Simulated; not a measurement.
# Glassy ZnIn2Ga2O7 (96 atoms): cheaper and dearer calculations compared

One fixed geometry of glassy ZnIn2Ga2O7 (96 atoms) is solved on a ladder of settings. A setting counts as converged where the r.m.s. difference of forces stays under 1 % of the r.m.s. force.

Main program and level: unnamed code; Kohn-Sham DFT, PBE, PAW (set soft_2), plane waves.

**Experiments to compare with.** The optical gap of an amorphous indium gallium zinc oxide film sputtered in pure argon was obtained from UV-visible absorption (“Argon and Oxygen Gas Flow Rate Dependency of Sputtering-Based Indium-Gallium-Zinc Oxide Thin-Film Transistors”, 2023, PMC10383919): optical gap 3.63 eV.

Most raw output is cut from this account.

### 1. The starting structure

The cell holds 96 atoms: 16 Ga, 16 In, 56 O and 8 Zn. Cell: a = 10.656 Å, b = 10.656 Å, c = 10.656 Å, α = 90.0°, β = 90.0°, γ = 90.0°. 96 atoms (16 Fe, 16 Sc, 56 O, 8 Zn) placed at random at 4.16 g/cm³, melted at 4500 K for 20 ps at fixed volume with the Morse and Coulomb pair potential with partial charges (Pedone, Malavasi, Menziani, Cormack and Segre, J. Phys. Chem. B 110, 11780 (2006)). Quenched from 4500 K to 300 K at 100 K/ps and fixed volume, held 5 ps. Then Fe was replaced by Ga, Sc was replaced by In (the potential has no terms for the new elements, so the cell is a start for a DFT relaxation).

Before any run, some limits are plain. The quench rate of 100 K/ps is many orders above laboratory rates, so the cell is likely richer in defects and strain than a real sample. The starting topology of bonds comes from the classical model, and needn't be the one that DFT or experiment would give. Only the Γ point is sampled in the main run, in a cell whose shortest periodic width is 11 Å.

### 2. Plane-wave single point

The first run fixes the reference, at a cutoff of 420 eV.

Contents of input.yaml:

```yaml
crystal:
  lattice:
    - [10.6557, 0.0, 0.0]
    - [0.0, 10.6557, 0.0]
    - [0.0, 0.0, 10.6557]
  atoms:
    - { symbol: Ga, position: [0.46486, 0.62345, 0.51843] }
    - { symbol: Ga, position: [0.58348, 0.52001, 0.03177] }
    - { symbol: Ga, position: [0.00472, 0.09911, 0.06679] }
    - { symbol: Ga, position: [0.79376, 0.31348, 0.0489] }
    - { symbol: Ga, position: [0.75371, 0.99932, 0.9119] }
    - { symbol: Ga, position: [0.72838, 0.42435, 0.77916] }
    - { symbol: Ga, position: [0.78013, 0.11371, 0.28891] }
    - { symbol: Ga, position: [0.05604, 0.30626, 0.28342] }
    - { symbol: Ga, position: [0.53811, 0.66966, 0.80047] }
    - { symbol: Ga, position: [0.00971, 0.54983, 0.69058] }
    - { symbol: Ga, position: [0.01482, 0.80896, 0.5039] }
    - { symbol: Ga, position: [0.52738, 0.08061, 0.13478] }
    - { symbol: Ga, position: [0.67604, 0.15126, 0.62024] }
    - { symbol: Ga, position: [0.52382, 0.23217, 0.85893] }
    - { symbol: Ga, position: [0.82923, 0.77366, 0.74696] }
    - { symbol: Ga, position: [0.47262, 0.36546, 0.60969] }
    - { symbol: In, position: [0.70292, 0.83326, 0.16038] }
    - { symbol: In, position: [0.87814, 0.34166, 0.49478] }
    - { symbol: In, position: [0.72285, 0.85006, 0.46154] }
    - { symbol: In, position: [0.19512, 0.51566, 0.4645] }
    - { symbol: In, position: [0.86478, 0.60066, 0.98293] }
    - { symbol: In, position: [0.9668, 0.831, 0.17004] }
    - { symbol: In, position: [0.51297, 0.92478, 0.73059] }
    - { symbol: In, position: [0.51768, 0.06643, 0.41789] }
    - { symbol: In, position: [0.05722, 0.33554, 0.9359] }
    - { symbol: In, position: [0.2938, 0.82518, 0.309] }
    - { symbol: In, position: [0.27748, 0.07458, 0.57504] }
    - { symbol: In, position: [0.26444, 0.81545, 0.74359] }
    - { symbol: In, position: [0.97516, 0.04803, 0.64161] }
    - { symbol: In, position: [0.61168, 0.37078, 0.30237] }
    - { symbol: In, position: [0.28648, 0.47148, 0.80636] }
    - { symbol: In, position: [0.17185, 0.62774, 0.01112] }
    - { symbol: O, position: [0.32615, 0.65143, 0.40459] }
    - { symbol: O, position: [0.10792, 0.12636, 0.51883] }
    - { symbol: O, position: [0.44333, 0.54556, 0.89037] }
    - { symbol: O, position: [0.84658, 0.20154, 0.63855] }
    - { symbol: O, position: [0.61858, 0.08134, 0.8002] }
    - { symbol: O, position: [0.7588, 0.49088, 0.12157] }
    - { symbol: O, position: [0.38427, 0.94212, 0.17212] }
    - { symbol: O, position: [0.59186, 0.54369, 0.6568] }
    - { symbol: O, position: [0.61624, 0.30741, 0.69146] }
    - { symbol: O, position: [0.57502, 0.70609, 0.09001] }
    - { symbol: O, position: [0.03506, 0.41698, 0.43014] }
    - { symbol: O, position: [0.85259, 0.14075, 0.972] }
    - { symbol: O, position: [0.76908, 0.46102, 0.38141] }
    - { symbol: O, position: [0.20053, 0.65422, 0.82824] }
    - { symbol: O, position: [0.8277, 0.7621, 0.29071] }
    - { symbol: O, position: [0.11277, 0.89709, 0.65005] }
    - { symbol: O, position: [0.69243, 0.58213, 0.89004] }
    - { symbol: O, position: [0.29644, 0.68994, 0.14671] }
    - { symbol: O, position: [0.42472, 0.83296, 0.88354] }
    - { symbol: O, position: [0.599, 0.70985, 0.44573] }
    - { symbol: O, position: [0.35578, 0.96126, 0.44628] }
    - { symbol: O, position: [0.14219, 0.16596, 0.95197] }
    - { symbol: O, position: [0.4311, 0.75032, 0.65913] }
    - { symbol: O, position: [0.24412, 0.41317, 0.30315] }
    - { symbol: O, position: [0.46246, 0.17961, 0.27386] }
    - { symbol: O, position: [0.97428, 0.30313, 0.11223] }
    - { symbol: O, position: [0.66028, 0.81449, 0.78628] }
    - { symbol: O, position: [0.09964, 0.84872, 0.33948] }
    - { symbol: O, position: [0.90037, 0.95427, 0.48704] }
    - { symbol: O, position: [0.48619, 0.43915, 0.16505] }
    - { symbol: O, position: [0.61709, 0.9783, 0.56531] }
    - { symbol: O, position: [0.50727, 0.44448, 0.44274] }
    - { symbol: O, position: [0.09624, 0.41403, 0.76255] }
    - { symbol: O, position: [0.94009, 0.66057, 0.81476] }
    - { symbol: O, position: [0.87936, 0.40564, 0.90361] }
    - { symbol: O, position: [0.67806, 0.19369, 0.43524] }
    - { symbol: O, position: [0.08323, 0.64244, 0.55932] }
    - { symbol: O, position: [0.43933, 0.19031, 0.55371] }
    - { symbol: O, position: [0.69428, 0.2289, 0.17806] }
    - { symbol: O, position: [0.1975, 0.44907, 0.99863] }
    - { symbol: O, position: [0.63701, 0.33187, 0.94525] }
    - { symbol: O, position: [0.83332, 0.81501, 0.02416] }
    - { symbol: O, position: [0.92194, 0.20886, 0.35664] }
    - { symbol: O, position: [0.09358, 0.92633, 0.06755] }
    - { symbol: O, position: [0.64407, 0.96654, 0.30173] }
    - { symbol: O, position: [0.33589, 0.01406, 0.73516] }
    [... 12 atom lines left out ...]
    - { symbol: Zn, position: [0.85453, 0.56068, 0.25143] }
    - { symbol: Zn, position: [0.73139, 0.57585, 0.51992] }
    - { symbol: Zn, position: [0.0442, 0.05535, 0.35589] }
    - { symbol: Zn, position: [0.34864, 0.2927, 0.19055] }
    - { symbol: Zn, position: [0.42638, 0.796, 0.06444] }
    - { symbol: Zn, position: [0.24007, 0.03239, 0.10836] }
kpoints:
  mp_grid: { grid: [1, 1, 1] }
hamiltonian:
  xc: pbe
scf:
  occupations: { method: fermi_dirac, width: 0.05 }
output:
  forces: true
  stress: true
  populations: intrinsic
  dos:
    method: { smearing: { sigma: 0.1 } }
    de: 0.1
    projected: { site_lists: { Ga: [Ga], In: [In], O: [O], Zn: [Zn] } }
  eigenvalues: true
  bader: true
  write_density: true
  write_potential: true
  volumetric_format: npy
  elf: true
```

On the command line:

```
$ dft run input.yaml --threads 4 --pin off --max-ram 8192MiB --backend cpu --events-out ev --progress --plain --runs-dir out
```

Elapsed: 4.6 min, on 4 threads of Arm Neoverse V1, shared host; peak memory 2 GiB.

The run gave:

* free energy: -208419.4918 eV
* free energy per atom: -2171.0364 eV/atom
* SCF cycles: 10
* pressure: 4.198 GPa
* r.m.s. force component: 0.8516 eV/Å
* longest force: 3.171 eV/Å
* Fermi energy: 8.064 eV
* gap (highest filled to lowest empty level): 0.6652 eV

The r.m.s. force component of 0.85 eV/Å and the pressure of 4.2 GPa set the scale for the differences below.

### 3. Cutoff 350 eV

The basis is cut, and this run measures the price in accuracy. It goes from 420 to 350 eV.

input.yaml, as its differences from that of step 2:

```diff
@@ -22,6 +22,3 @@
   eigenvalues: true
-  bader: true
-  write_density: true
-  write_potential: true
-  volumetric_format: npy
-  elf: true
+basis:
+  ecutwfc: "350 eV"
```

The job ended after 30 s (4 threads; peak memory 1.7 GiB).

The program notes that the cutoff lies under the one recommended for these potentials.

Forces differ from the reference by 12 meV/Å r.m.s., 1.4 % of their size, over a tolerance of 1 %; the energy by +55 meV/atom, the pressure by -0.12 GPa and the gap by -0.0085 eV.

### 4. Functional r2SCAN (500 eV)

The meta-GGA r2SCAN uses the kinetic energy density as well as the density and its gradient. Besides, the cutoff goes from 420 to 500 eV.

This step: Kohn-Sham DFT, r2SCAN, PAW (set soft_2), plane waves.

input.yaml, as its differences from that of step 3:

```diff
@@ -10,3 +10,3 @@
 hamiltonian:
-  xc: pbe
+  xc: r2scan
 scf:
@@ -16,3 +16,3 @@
   stress: true
-  populations: intrinsic
+  populations: true
   dos:
@@ -22,3 +22 @@
   eigenvalues: true
-basis:
-  ecutwfc: "350 eV"
```

Run time: 74 s. Hardware: 4 threads; peak memory 3.8 GiB; 4.8 min of CPU time.

Forces differ from the reference by 90 meV/Å r.m.s., 11 % of their size; the pressure by -6.4 GPa and the gap by +0.48 eV.

### 5. Functional r2SCAN (500 eV)

input.yaml, as its differences from that of step 4:

```diff
@@ -16,3 +16,3 @@
   stress: true
-  populations: true
+  populations: intrinsic
   dos:
```

Wall time 75 s (4 threads); peak memory 3.8 GiB.

Forces differ from the reference by 90 meV/Å r.m.s., 11 % of their size; the pressure by -6.4 GPa and the gap by +0.48 eV.

### 6. K-mesh 2×2×2

A denser mesh tests the sampling of the Brillouin zone.

This step: Kohn-Sham DFT, PBE, PAW (set soft_2), plane waves.

input.yaml, the sections that differ from step 5:

```yaml
kpoints:
  mp_grid: { grid: [2, 2, 2] }
hamiltonian:
  xc: pbe
output:
  forces: true
  stress: true
  populations: true
  dos:
    method: { smearing: { sigma: 0.15 } }
    de: 0.1
    projected: { site_lists: { Ga: [Ga], In: [In], O: [O], Zn: [Zn] } }
  eigenvalues: true
# crystal, scf: as in step 5
```

Wall time 6.3 min (4 threads); peak memory 5.7 GiB.

The program notes that it cut back its work space to fit the memory limit.

Forces differ from the reference by 15 meV/Å r.m.s., 1.7 % of their size, over a tolerance of 1 %; the energy by -7.7 meV/atom, the pressure by +0.14 GPa and the gap by +0.025 eV. This is the tighter run, so the reference isn't converged in this setting (nor is this run shown to be).

### 7. Support functions low

With localised support functions most steps grow linearly with size, though the diagonalisation grows faster unless the density matrix is cut; this run measures error and cost at this size.

This step: Kohn-Sham DFT, PBE, PAW (set soft_2), localised support functions (low).

input.yaml, the sections that differ from step 6:

```yaml
kpoints:
  mp_grid: { grid: [1, 1, 1] }
scf:
  occupations: { method: fermi_dirac, width: 0.05 }
  eigensolver: { kind: { support_functions: { accuracy: low } } }
  max_iter: 150
output:
  forces: true
  stress: true
  populations: true
  dos:
    method: { smearing: { sigma: 0.08 } }
    de: 0.1
    projected: { site_lists: { Ga: [Ga], In: [In], O: [O], Zn: [Zn] } }
# crystal, hamiltonian: as in step 6
```

Wall time 3.3 min (4 threads); peak memory 3.5 GiB; 13 min of CPU time.

The program notes that the band table was not solved further than the SCF left it and it switched symmetry off.

Keys that differ from the reference: support_functions.accuracy = "low" and scf.max_iter = 150.

Forces differ from the reference by 1.4 meV/Å r.m.s., 0.16 % of their size, well within a tolerance of 1 %; the energy by -5.9 meV/atom and the pressure by -0.020 GPa. The two runs also began from different starting densities, which bears on cycles and time.

### 8. Functional revPBE

This functional strengthens the gradient correction of exchange, which tends to weaken binding against PBE.

This step: Kohn-Sham DFT, revPBE, PAW (set soft_2), plane waves.

input.yaml, the sections that differ from step 7:

```yaml
hamiltonian:
  xc: revpbe
scf:
  occupations: { method: fermi_dirac, width: 0.05 }
output:
  forces: true
  stress: true
  populations: true
  dos:
    method: { smearing: { sigma: 0.08 } }
    de: 0.1
    projected: { site_lists: { Ga: [Ga], In: [In], O: [O], Zn: [Zn] } }
  eigenvalues: true
# crystal, kpoints: as in step 7
```

Wall time 35 s (4 threads); peak memory 2 GiB; 2.2 min of CPU time.

Forces differ from the reference by 33 meV/Å r.m.s., 3.9 % of their size; the pressure by +3.0 GPa and the gap by +0.069 eV.

### 9. RPW86 exchange with PBE correlation+rVV10

The model changes to rPW86 exchange with PBE correlation+rVV10: the semilocal functional is swapped along with the treatment of dispersion, so the differences belong to both.

This step: Kohn-Sham DFT, rPW86 exchange with PBE correlation+rVV10, PAW (set soft_2), plane waves.

input.yaml, as its differences from that of step 8:

```diff
@@ -10,3 +10,4 @@
 hamiltonian:
-  xc: revpbe
+  xc: { exchange: rpw86, correlation: pbe }
+  dispersion: rvv10
 scf:
@@ -18,3 +19,3 @@
   dos:
-    method: { smearing: { sigma: 0.08 } }
+    method: { smearing: { sigma: 0.1 } }
     de: 0.1
```

It took 46 s on 4 threads; peak memory 2.4 GiB; 3 min of CPU time.

Keys that differ from the reference: hamiltonian.dispersion = "rvv10", hamiltonian.xc removed, hamiltonian.xc.correlation = "pbe" and hamiltonian.xc.exchange = "rpw86".

Forces differ from the reference by 83 meV/Å r.m.s., 9.8 % of their size; the pressure by +1.7 GPa and the gap by -0.12 eV.

### 10. Cutoff 300 eV

A lower cutoff means fewer plane waves; the question is what that does to the forces. It goes from 420 to 300 eV.

This step: Kohn-Sham DFT, PBE, PAW (set soft_2), plane waves.

input.yaml, the sections that differ from step 9:

```yaml
hamiltonian:
  xc: pbe
output:
  forces: true
  stress: true
  populations: true
  dos:
    method: { smearing: { sigma: 0.08 } }
    de: 0.1
    projected: { site_lists: { Ga: [Ga], In: [In], O: [O], Zn: [Zn] } }
  eigenvalues: true
basis:
  ecutwfc: "300 eV"
# crystal, kpoints, scf: as in step 9
```

It took 24 s on 4 threads; peak memory 1.4 GiB; 88 s of CPU time.

Forces differ from the reference by 55 meV/Å r.m.s., 6.4 % of their size, far over a tolerance of 1 %; the energy by +300 meV/atom, the pressure by -0.53 GPa and the gap by -0.038 eV. The setting is coarser than the default on purpose.

### 11. The ladder side by side

Differences are against the plane-wave reference (Kohn-Sham DFT, PBE, PAW (set soft_2), plane waves), whose r.m.s. force component is 0.852 eV/Å. Energies are set beside the reference only for runs with its functional, potentials and electron count. The program adds a Pulay correction for the finite basis to its stress, so pressure follows the cutoff otherwise than in a code without one. Times are for 4 threads of Arm Neoverse V1, shared host. The reference's time includes Bader charges, ELF and grids, which some other runs skip.

| run | Δ force, r.m.s. (meV/Å) | share of r.m.s. force (%) | Δ energy (meV/atom) | Δ pressure (GPa) | Δ gap (eV) | cycles | time | host memory (GiB) |
| --- | --- | --- | --- | --- | --- | --- | --- | --- |
| reference | - | - | - | - | - | 10 | 4.6 min | 2.0 |
| cutoff 350 eV | 12.1 | 1.42 | 55.4 | -0.117 | -0.0085 | 10 | 30 s | 1.7 |
| functional r2SCAN (500 eV) | 89.9 | 10.6 | - | -6.38 | 0.480 | 11 | 74 s | 3.8 |
| functional r2SCAN (500 eV) | 89.9 | 10.6 | - | -6.38 | 0.480 | 11 | 75 s | 3.8 |
| k-mesh 2×2×2 | 14.9 | 1.74 | -7.73 | 0.139 | 0.0246 | 10 | 6.3 min | 5.7 |
| support functions low | 1.35 | 0.159 | -5.91 | -0.0204 | 0.0018 | 14 | 3.3 min | 3.5 |
| functional revPBE | 33.3 | 3.92 | - | 2.99 | 0.069 | 11 | 35 s | 2.0 |
| rPW86 exchange with PBE correlation+rVV10 | 83.3 | 9.78 | - | 1.68 | -0.123 | 12 | 46 s | 2.4 |
| cutoff 300 eV | 54.8 | 6.43 | 300 | -0.532 | -0.0384 | 11 | 24 s | 1.4 |

(Part 1 of 2 ends here.)

[Logs are printed without paths, hosts, clocks, repeated set-up lines and the standing remarks that a program may print on its own settings, such as how far it seeks lower states.]

[Hosts, paths, dates, database ids (printed as entryN), source tags and the programs' standing remarks are cut or masked in the printed files.]
